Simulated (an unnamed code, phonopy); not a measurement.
# Quasi-harmonic thermodynamics of NaF (Villiaumite, Fm-3m), part 2 of 2

Wanted: α(T), C_P(T) and B(T) of NaF (Villiaumite) in the quasi-harmonic approximation.

Experimental results on record:
- volume expansion coefficient 95.1 1e-6/K and heat capacity C_P per formula unit 46.9 J/mol/K near room temperature (given in “High-Throughput Prediction of Finite-Temperature Properties using the Quasi-Harmonic Approximation”, 2016, arXiv:1603.06924)
- volume expansion coefficient 102.6 1e-6/K near room temperature (given in “Descriptors for thermal expansion in solids”, 2017, arXiv:1701.03966)

unnamed code; DFT PBEsol, scalar-relativistic, plane waves, PAW.

So far, volume expansion coefficient at 300 K (× 1e-6/K): step 6 (quasi-harmonic fit by phonopy) 120.

## Step 7: The quasi-harmonic study, k-mesh 4×4×4, q-mesh 4×4×4

This step: DFT PBEsol, scalar-relativistic, plane waves, PAW (unnamed code).

input.yaml

```yaml
crystal:
  lattice:
    - [0.0, 2.3145907804, 2.3145907804]
    - [2.3145907804, 0.0, 2.3145907804]
    - [2.3145907804, 2.3145907804, 0.0]
  atoms:
    - { symbol: Na, position: [0.0, 0.0, 0.0] }
    - { symbol: F, position: [0.5, 0.5, 0.5] }
kpoints:
  mp_grid: { grid: [4, 4, 4] }
hamiltonian:
  xc: pbesol
scf:
  occupations: { method: fixed }
output:
  eigenvalues: true
phonons:
  method: dfpt
  qmesh: [4, 4, 4]
  temperatures: { t_max: 800.0, t_step: 50 }
  thermal_expansion: {}
```

Command:

```sh
dft run input.yaml --threads 4 --pin off --max-ram 16384MiB --backend cpu --events-out ev --progress --plain --runs-dir out
```

It took 36 s on 4 threads of AMD EPYC 9R45 (Zen 5), shared host; peak memory 0.49 GiB.

Numbers from this step:

* pressure: 0.002967 GPa
* gap on the k-mesh: 6.196 eV
* volume expansion coefficient at 298 K: 121.8 1e-6/K
* C_P at 298 K: 24.26 J/mol-atom/K
* entropy at 298 K: 27.46 J/mol-atom/K
* isothermal bulk modulus at 298 K: 39.99 GPa
* Grüneisen parameter at 298 K: 1.653
* volume at 298 K: 12.89 Å³/atom
* principal linear expansion coefficients at 298 K: 40.61, 40.61, 40.61 1e-6/K

Strained cells of the study; zero-point energy where phonons were solved; the pressures are stresses at a fixed cutoff and can carry an offset from the finite basis. Expansion cells, by row:

| cell | \|a\| (Å) | \|b\| (Å) | \|c\| (Å) | V (Å³/atom) | E - E_lowest (meV/atom) | pressure, compression positive (GPa) | gap (eV) | zero-point energy (meV/atom) |
| --- | --- | --- | --- | --- | --- | --- | --- | --- |
| 1 | 3.273 | 3.273 | 3.273 | 12.4 | 0 | -0.007 | 6.196 | - |
| 2 | 3.3 | 3.3 | 3.3 | 12.7 | 1.047 | -1.103 | 6.074 | - |
| 3 | 3.247 | 3.247 | 3.247 | 12.11 | 1.097 | 1.218 | 6.323 | - |
| 4 | 3.274 | 3.274 | 3.274 | 12.4 | 0 | -0.02 | 6.195 | 40.56 |
| 5 | 3.29 | 3.29 | 3.29 | 12.59 | 0.43 | -0.72 | 6.118 | 39.6 |
| 6 | 3.305 | 3.305 | 3.305 | 12.76 | 1.496 | -1.306 | 6.05 | 38.74 |
| 7 | 3.336 | 3.336 | 3.336 | 13.13 | 5.792 | -2.429 | 5.91 | 36.96 |
| 8 | 3.368 | 3.368 | 3.368 | 13.5 | 12.68 | -3.406 | 5.775 | 35.2 |
| 9 | 3.4 | 3.4 | 3.4 | 13.89 | 21.96 | -4.249 | 5.645 | 33.48 |
| 10 | 3.432 | 3.432 | 3.432 | 14.29 | 33.47 | -4.975 | 5.52 | 31.77 |
| 11 | 3.241 | 3.241 | 3.241 | 12.04 | 1.701 | 1.531 | 6.354 | - |
| 12 | 3.257 | 3.257 | 3.257 | 12.22 | 0.412 | 0.729 | 6.274 | - |
| 13 | 3.459 | 3.459 | 3.459 | 14.64 | 44.78 | -5.504 | 5.418 | - |

Quasi-harmonic; a, b, c are the run's own cell vectors. Expansion, by row:

| T (K) | a (Å) | b (Å) | c (Å) | alpha (deg) | beta (deg) | gamma (deg) | cell volume (Å³/cell) | alpha_a (1e-6/K) | alpha_b (1e-6/K) | alpha_c (1e-6/K) | alpha_V (1e-6/K) | C_P (J/mol-atom/K) | C_V (J/mol-atom/K) | S (J/mol-atom/K) | B_T (GPa) | B_S (GPa) | Grueneisen | extrapolation | fit error (1e-6/K) |
| --- | --- | --- | --- | --- | --- | --- | --- | --- | --- | --- | --- | --- | --- | --- | --- | --- | --- | --- | --- |
| 0 | 3.292 | 3.292 | 3.292 | 60 | 60 | 60 | 25.24 | 0 | 0 | 0 | 0 | 0 | 0 | 0 | 46.1 | 46.1 | - | 0 | 0 |
| 50 | 3.293 | 3.293 | 3.293 | 60 | 60 | 60 | 25.24 | 4.37 | 4.37 | 4.37 | 13.12 | 3.371 | 3.368 | 1.096 | 46.01 | 46.06 | 1.363 | 0 | 0.03 |
| 100 | 3.295 | 3.295 | 3.295 | 60 | 60 | 60 | 25.29 | 18.82 | 18.82 | 18.82 | 56.45 | 12.58 | 12.47 | 6.359 | 45.28 | 45.68 | 1.561 | 0 | 0.08 |
| 150 | 3.299 | 3.299 | 3.299 | 60 | 60 | 60 | 25.38 | 28.27 | 28.27 | 28.27 | 84.82 | 18.21 | 17.85 | 12.64 | 44.12 | 45.02 | 1.602 | 0 | 0.12 |
| 200 | 3.304 | 3.304 | 3.304 | 60 | 60 | 60 | 25.5 | 33.83 | 33.83 | 33.83 | 101.5 | 21.25 | 20.57 | 18.34 | 42.81 | 44.22 | 1.621 | 0 | 0.12 |
| 250 | 3.31 | 3.31 | 3.31 | 60 | 60 | 60 | 25.63 | 37.65 | 37.65 | 37.65 | 112.9 | 23.07 | 22.05 | 23.3 | 41.41 | 43.32 | 1.637 | 0 | 0.06 |
| 298.1 | 3.316 | 3.316 | 3.316 | 60 | 60 | 60 | 25.78 | 40.61 | 40.61 | 40.61 | 121.8 | 24.26 | 22.89 | 27.46 | 39.99 | 42.4 | 1.653 | 0 | 0.16 |
| 300 | 3.316 | 3.316 | 3.316 | 60 | 60 | 60 | 25.79 | 40.72 | 40.72 | 40.72 | 122.2 | 24.3 | 22.91 | 27.61 | 39.94 | 42.36 | 1.653 | 0 | 0.17 |
| 350 | 3.323 | 3.323 | 3.323 | 60 | 60 | 60 | 25.95 | 43.53 | 43.53 | 43.53 | 130.6 | 25.24 | 23.45 | 31.43 | 38.4 | 41.33 | 1.671 | 0 | 0.35 |
| 400 | 3.331 | 3.331 | 3.331 | 60 | 60 | 60 | 26.12 | 46.35 | 46.35 | 46.35 | 139.1 | 26.05 | 23.81 | 34.86 | 36.78 | 40.23 | 1.689 | 0 | 0.51 |
| 450 | 3.339 | 3.339 | 3.339 | 60 | 60 | 60 | 26.31 | 49.39 | 49.39 | 49.39 | 148.2 | 26.81 | 24.06 | 37.97 | 35.06 | 39.06 | 1.71 | 0 | 0.54 |
| 500 | 3.347 | 3.347 | 3.347 | 60 | 60 | 60 | 26.52 | 52.81 | 52.81 | 52.81 | 158.4 | 27.57 | 24.25 | 40.84 | 33.23 | 37.8 | 1.734 | 0 | 0.33 |
| 550 | 3.356 | 3.356 | 3.356 | 60 | 60 | 60 | 26.73 | 56.85 | 56.85 | 56.85 | 170.5 | 28.4 | 24.38 | 43.5 | 31.26 | 36.43 | 1.761 | 0 | 0.34 |
| 600 | 3.366 | 3.366 | 3.366 | 60 | 60 | 60 | 26.97 | 61.8 | 61.8 | 61.8 | 185.4 | 29.36 | 24.48 | 46.01 | 29.12 | 34.93 | 1.792 | 0 | 1.27 |
| 650 | 3.377 | 3.377 | 3.377 | 60 | 60 | 60 | 27.24 | 68.18 | 68.18 | 68.18 | 204.6 | 30.53 | 24.56 | 48.41 | 26.76 | 33.27 | 1.828 | 0 | 2.37 |
| 700 | 3.389 | 3.389 | 3.389 | 60 | 60 | 60 | 27.53 | 76.89 | 76.89 | 76.89 | 230.7 | 32.07 | 24.62 | 50.72 | 24.11 | 31.4 | 1.872 | 0 | 2.75 |
| 750 | 3.403 | 3.403 | 3.403 | 60 | 60 | 60 | 27.88 | 89.79 | 89.79 | 89.79 | 269.4 | 34.29 | 24.68 | 53.01 | 21.04 | 29.24 | 1.928 | 0 | 0.95 |
| 800 | 3.42 | 3.42 | 3.42 | 60 | 60 | 60 | 28.3 | 111.8 | 111.8 | 111.8 | 335.3 | 38 | 24.72 | 55.33 | 17.34 | 26.66 | 2.004 | 0 | 24.61 |

Table of expansion coefficient by temperature; values in 1e-6/K:

| temperature (K) | volume | principal 1 |
| --- | --- | --- |
| 0 | 0 | 0 |
| 50 | 13.1 | 4.37 |
| 100 | 56.5 | 18.8 |
| 150 | 84.8 | 28.3 |
| 200 | 102 | 33.8 |
| 250 | 113 | 37.6 |
| 298 | 122 | 40.6 |
| 300 | 122 | 40.7 |
| 350 | 131 | 43.5 |
| 400 | 139 | 46.4 |
| 450 | 148 | 49.4 |
| 500 | 158 | 52.8 |
| 550 | 171 | 56.9 |
| 600 | 185 | 61.8 |
| 650 | 205 | 68.2 |
| 700 | 231 | 76.9 |
| 750 | 269 | 89.8 |
| 800 | 335 | 112 |

Changing the q-mesh (2×2×2 → 4×4×4) and the k-mesh (8×8×8 → 4×4×4) takes the volume expansion at 298 K from 121 to 122 × 10⁻⁶/K and B_T from 40.1 to 40.0 GPa.

## Step 8: Quasi-harmonic fit by phonopy

This step: DFT PBEsol, scalar-relativistic, plane waves, PAW (phonopy 4.10.0).

Numbers from this step:

| Property | Result |
| --- | --- |
| volume expansion coefficient at 300 K | 121.8 1e-6/K |
| isothermal bulk modulus at 300 K | 39.92 GPa |
| C_P at 300 K | 24.35 J/mol-atom/K |
| Grüneisen parameter at 300 K | 1.648 |

Energy (each curve on its own zero) against volume; values in meV/atom:

| volume (Å³/atom) | static | F at 0 K | F at 300 K | F at 800 K |
| --- | --- | --- | --- | --- |
| 12.403 | 0 | 3.95 | 8.94 | 22.3 |
| 12.590 | 0.43 | 3.41 | 7.36 | 17.8 |
| 12.760 | 1.5 | 3.62 | 6.61 | 14.4 |
| 13.127 | 5.79 | 6.13 | 6.94 | 8.8 |
| 13.505 | 12.7 | 11.3 | 9.71 | 5.34 |
| 13.893 | 22.0 | 18.8 | 14.7 | 3.68 |
| 14.293 | 33.5 | 28.6 | 21.6 | 3.49 |

Phonopy-qha, vinet fit of F(V) at each temperature. Qha vinet, by row:

| T (K) | fitted volume (Å³/atom) | alpha_V (1e-6/K) | B_T (GPa) | C_P (J/mol-atom/K) | Grueneisen |
| --- | --- | --- | --- | --- | --- |
| 100 | 12.64 | 53.64 | 45.25 | 12.07 | 1.482 |
| 150 | 12.69 | 82.82 | 44.13 | 18.1 | 1.565 |
| 200 | 12.75 | 100.5 | 42.83 | 21.27 | 1.605 |
| 250 | 12.82 | 112.3 | 41.42 | 23.12 | 1.629 |
| 300 | 12.89 | 121.8 | 39.92 | 24.35 | 1.648 |
| 350 | 12.97 | 130.6 | 38.32 | 25.29 | 1.667 |
| 400 | 13.06 | 139.5 | 36.63 | 26.1 | 1.688 |
| 450 | 13.16 | 149.2 | 34.84 | 26.86 | 1.711 |
| 500 | 13.26 | 160.1 | 32.95 | 27.64 | 1.738 |
| 550 | 13.37 | 172.9 | 30.95 | 28.49 | 1.768 |
| 600 | 13.49 | 188.4 | 28.84 | 29.47 | 1.803 |
| 650 | 13.62 | 207.5 | 26.6 | 30.65 | 1.843 |
| 700 | 13.77 | 231.7 | 24.23 | 32.13 | 1.891 |
| 750 | 13.94 | 263.6 | 21.71 | 34.09 | 1.947 |

The volume expansion coefficient by temperature; values in 1e-6/K:

| temperature (K) | phonopy-qha, Vinet | unnamed code's own study |
| --- | --- | --- |
| 100 | 53.6 | 56.5 |
| 150 | 82.8 | 84.8 |
| 200 | 100 | 102 |
| 250 | 112 | 113 |
| 300 | 122 | 122 |
| 350 | 131 | 131 |
| 400 | 140 | 139 |
| 450 | 149 | 148 |
| 500 | 160 | 158 |
| 550 | 173 | 171 |
| 600 | 188 | 185 |
| 650 | 207 | 205 |
| 700 | 232 | 231 |
| 750 | 264 | 269 |

The fit gives a volume expansion of 122 × 10⁻⁶/K at 300 K, against 122 at 298 K from the study itself, whose static fit uses more cells.

## Step 9: A new level, relaxed again

The functional, the potentials or the cutoff change, so the crystal is relaxed again at the new setting.

This step: DFT PBEsol, scalar-relativistic, plane waves, PAW (unnamed code).

input.yaml, the sections that differ from step 7:

```yaml
kpoints:
  mp_grid: { grid: [8, 8, 8] }
output:
  forces: true
  stress: true
  eigenvalues: true
basis:
  ecutwfc: 320.0
relax:
  adjacent_minimum: "off"
  f_tol: 0.001
  max_steps: 60
  cell: { stress_tol: 0.01 }
# crystal, hamiltonian, scf: as in step 7
# phonons: removed
```

Run time: 1.2 s. Hardware: 4 threads; peak memory 0.32 GiB.

Relaxation path:

| step | energy less that of the first step (eV) | largest force component (eV/Å) | pressure (GPa) | volume (Å³) |
| --- | --- | --- | --- | --- |
| 1 | 0.0000 | 0.0000 | -0.25 | 24.80 |
| 2 | -0.0046 | 0.0000 | 0.02 | 24.76 |
| 3 | -0.0043 | 0.0000 | 0.00 | 24.76 |
| 4* | 0.0099 | 0.0000 | -0.13 | 24.76 |
| 5 | 0.0079 | 0.0000 | -0.04 | 24.74 |
| 6 | 0.0071 | 0.0000 | 0.00 | 24.73 |
| 7* | 0.0071 | 0.0000 | -0.08 | 24.73 |
| 8 | 0.0051 | 0.0000 | -0.03 | 24.72 |
| 9 | 0.0039 | 0.0000 | 0.01 | 24.70 |
| 10* | 0.0063 | 0.0000 | -0.02 | 24.70 |
| 11 | 0.0056 | 0.0000 | 0.00 | 24.70 |
| 12* | 0.0056 | 0.0000 | -0.01 | 24.70 |

Relaxation steps marked * repeat the geometry before them on a plane-wave basis chosen anew for their cell, so energy and pressure can jump there.

The run keeps the 48 symmetry operations that it works with, so distortions that break them were not tested.

| conventional cell, symmetrised | before | after | change |
| --- | --- | --- | --- |
| a (Å) | 4.629 | 4.623 | -0.1 % |
| b (Å) | 4.629 | 4.623 | -0.1 % |
| c (Å) | 4.629 | 4.623 | -0.1 % |
| volume (Å³/atom) | 12.40 | 12.35 | -0.4 % |

Final coordinates:

```xyz
2
Lattice="0.0000 2.3114 2.3114 2.3114 0.0000 2.3114 2.3114 2.3114 0.0000" Properties=species:S:1:pos:R:3 pbc="T T T"
Na    0.0000    0.0000    0.0000
F     2.3114    2.3114    2.3114
```

Numbers from this step:

* pressure: -0.009950 GPa
* gap on the k-mesh: 6.255 eV
* volume per atom: 12.35 Å³

The residual pressure is -0.0099 GPa, small enough for phonons.

## Step 10: The quasi-harmonic study, cutoff 320 eV, q-mesh 4×4×4

The study relaxes the crystal at several strains, solves the phonons on some of them and minimises the free energy at each temperature (static energy, vibrations, the electrons in a metal, and PV under a set pressure); the q-mesh sets how far the force constants reach.

input.yaml, the sections that differ from step 9:

```yaml
crystal:
  lattice:
    - [0.0, 2.3114025798, 2.3114025798]
    - [2.3114025798, 0.0, 2.3114025798]
    - [2.3114025798, 2.3114025798, 0.0]
  atoms:
    - { symbol: Na, position: [0.0, 0.0, 0.0] }
    - { symbol: F, position: [0.5, 0.5, 0.5] }
output:
  eigenvalues: true
phonons:
  method: dfpt
  qmesh: [4, 4, 4]
  temperatures: { t_max: 800.0, t_step: 50 }
  thermal_expansion: {}
# kpoints, hamiltonian, scf, basis: as in step 9
# relax: removed
```

Elapsed: 69 s, on 4 threads; peak memory 0.6 GiB.

Changing the k-mesh (4×4×4 → 8×8×8) and the cutoff (487.2 → 320 eV) takes the volume expansion at 298 K from 122 to 103 × 10⁻⁶/K and B_T from 40.0 to 42.9 GPa.

## Step 11: Quasi-harmonic fit by phonopy

This step: DFT PBEsol, scalar-relativistic, plane waves, PAW (phonopy 4.10.0).

## Step 12: Phonons on strained cells, cutoff 487.2 eV, k-mesh 8×8×8

This step: DFT PBEsol, scalar-relativistic, plane waves, PAW (unnamed code).

input.yaml, the sections that differ from step 10:

```yaml
crystal:
  lattice:
    - [0.0, 2.3145907804, 2.3145907804]
    - [2.3145907804, 0.0, 2.3145907804]
    - [2.3145907804, 2.3145907804, 0.0]
  atoms:
    - { symbol: Na, position: [0.0, 0.0, 0.0] }
    - { symbol: F, position: [0.5, 0.5, 0.5] }
phonons:
  method: fd
  qmesh: [4, 4, 4]
  temperatures: { t_max: 800.0, t_step: 50 }
  thermal_expansion: {}
# kpoints, hamiltonian, scf, output: as in step 10
# basis: removed
```

Wall time 2.6 min (4 threads); peak memory 0.73 GiB; 9.8 min of CPU time.

Changing the cutoff (320 → 487.2 eV) and the phonon method (dfpt → fd) takes the volume expansion at 298 K from 103 to 122 × 10⁻⁶/K and B_T from 42.9 to 40.0 GPa.

## Step 13: Comparing the runs

Times are for 4 threads of AMD EPYC 9R45 (Zen 5), shared host. The series side by side:

| no. | functional | cutoff (eV) | k-mesh | q-mesh | method | pressure (GPa) | volume expansion coefficient at 298 K (1e-6/K) | C_P at 298 K (J/mol-atom/K) | isothermal bulk modulus at 298 K (GPa) | time | memory (GiB) |
| --- | --- | --- | --- | --- | --- | --- | --- | --- | --- | --- | --- |
| 1 | pbesol | 487.2 | 8×8×8 | 2×2×2 | dfpt | 0 | 120.6 | 24.24 | 40.10 | 25 s | 0.58 |
| 2 | pbesol | 487.2 | 4×4×4 | 4×4×4 | dfpt | 0 | 121.8 | 24.26 | 39.99 | 36 s | 0.49 |
| 3 | pbesol | 320 | 8×8×8 | 4×4×4 | dfpt | 0 | 103.0 | 23.81 | 42.88 | 69 s | 0.60 |
| 4 | pbesol | 487.2 | 8×8×8 | 4×4×4 | fd | 0 | 121.8 | 24.26 | 40.01 | 2.6 min | 0.73 |

The runs together, line volume. The expansion coefficient, volume by temperature; values in 1e-6/K:

| temperature (K) | pbesol, 487.2, 8×8×8, 2×2×2, dfpt, 0 | pbesol, 487.2, 4×4×4, 4×4×4, dfpt, 0 | pbesol, 320, 8×8×8, 4×4×4, dfpt, 0 | pbesol, 487.2, 8×8×8, 4×4×4, fd, 0 |
| --- | --- | --- | --- | --- |
| 0 | 0 | 0 | 0 | 0 |
| 50 | 12.8 | 13.1 | 10.8 | 13.1 |
| 100 | 55.7 | 56.5 | 48.3 | 56.4 |
| 150 | 83.9 | 84.8 | 73.3 | 84.8 |
| 200 | 100 | 102 | 87.5 | 101 |
| 250 | 112 | 113 | 96.7 | 113 |
| 298 | 121 | 122 | 103 | 122 |
| 300 | 121 | 122 | 103 | 122 |
| 350 | 129 | 131 | 109 | 130 |
| 400 | 137 | 139 | 113 | 139 |
| 450 | 146 | 148 | 117 | 148 |
| 500 | 156 | 158 | 121 | 158 |
| 550 | 167 | 171 | 125 | 170 |
| 600 | 181 | 185 | 129 | 185 |
| 650 | 199 | 205 | 133 | 204 |
| 700 | 223 | 231 | 137 | 230 |
| 750 | 257 | 269 | 140 | 268 |
| 800 | 311 | 335 | 144 | 333 |

The runs together, line C_P. Table of heat capacity, C_P by temperature; values in J/mol-atom/K:

| temperature (K) | pbesol, 487.2, 8×8×8, 2×2×2, dfpt, 0 | pbesol, 487.2, 4×4×4, 4×4×4, dfpt, 0 | pbesol, 320, 8×8×8, 4×4×4, dfpt, 0 | pbesol, 487.2, 8×8×8, 4×4×4, fd, 0 |
| --- | --- | --- | --- | --- |
| 0 | 0 | 0 | 0 | 0 |
| 50 | 3.38 | 3.37 | 3.18 | 3.37 |
| 100 | 12.6 | 12.6 | 12.2 | 12.6 |
| 150 | 18.2 | 18.2 | 17.9 | 18.2 |
| 200 | 21.2 | 21.3 | 20.9 | 21.2 |
| 250 | 23.1 | 23.1 | 22.7 | 23.1 |
| 298 | 24.2 | 24.3 | 23.8 | 24.3 |
| 300 | 24.3 | 24.3 | 23.8 | 24.3 |
| 350 | 25.2 | 25.2 | 24.7 | 25.2 |
| 400 | 26.0 | 26.1 | 25.4 | 26.0 |
| 450 | 26.8 | 26.8 | 25.9 | 26.8 |
| 500 | 27.5 | 27.6 | 26.4 | 27.6 |
| 550 | 28.3 | 28.4 | 26.9 | 28.4 |
| 600 | 29.2 | 29.4 | 27.4 | 29.4 |
| 650 | 30.3 | 30.5 | 27.8 | 30.5 |
| 700 | 31.7 | 32.1 | 28.3 | 32.0 |
| 750 | 33.7 | 34.3 | 28.7 | 34.2 |
| 800 | 36.8 | 38.0 | 29.2 | 37.9 |

## Step 14: Free-energy fit

This step: DFT PBEsol, scalar-relativistic, plane waves, PAW (phonopy 4.10.0).

The fit gives a volume expansion of 122 × 10⁻⁶/K at 300 K, against 122 at 298 K from the study itself, whose static fit uses more cells.

## Step 15: What came out

```
settings of these figures                        : PBEsol, 487.2 eV, k 8×8×8, q 4×4×4
volume expansion coefficient at 298 K            : 121.8 1e-6/K
C_P at 298 K                                     : 24.26 J/mol-atom/K
entropy at 298 K                                 : 27.46 J/mol-atom/K
isothermal bulk modulus at 298 K                 : 40.01 GPa
Grüneisen parameter at 298 K                     : 1.652
volume at 298 K                                  : 12.89 Å³/atom
principal linear expansion coefficients at 298 K : 40.58, 40.58, 40.58 1e-6/K
```

What this shows: Near room temperature NaF (Villiaumite) expands by 122 × 10⁻⁶/K in volume by PBEsol, with C_P = 24.3 J/(mol K) per mole of atoms and B_T = 40.0 GPa. At some temperatures (first at 800 K) the program's own estimate of the fit error is large against the linear coefficients, so those rows are unreliable. Between 298.15 and 800 K the bulk modulus falls by 56 % and the Grüneisen parameter grows; in this range the quasi-harmonic approximation, which lacks anharmonicity at fixed volume, tends to overshoot. C_P at room temperature is 97 % of the classical 3R an atom; C_V is 92 %, and the rest is expansion work. A measured volume expansion coefficient near room temperature is 95.1 1e-6/K (arXiv:1603.06924); the calculated 122 1e-6/K differs by +28 %. A measured heat capacity per formula unit near room temperature is 46.9 J/mol/K (arXiv:1603.06924); the calculated 48.5 J/mol/K differs by +3 %. The expansion still moved strongly between the settings tried, so its convergence is not shown. Changing the q-mesh, k-mesh, cutoff and phonon method moves the volume expansion at 298 K between 103 and 122 × 10⁻⁶/K, while the CPU time spans a factor of 7.5. The PAW files were made for PBE and are used here under another functional, for which the program regenerates the frozen cores.

[Logs are printed without paths, hosts, clocks, repeated set-up lines and the standing remarks that a program may print on its own settings, such as how far it seeks lower states.]

[Hosts, paths, dates, database ids (printed as entryN), source tags and the programs' standing remarks are cut or masked in the printed files.]

[A step with changed settings may run another functional than the one named; its input shows which.]

[Pressures of single members of a volume series are the stress at the run's cutoff; with an incomplete basis they can lie off −dE/dV of the same runs, and they are not shown converged.]
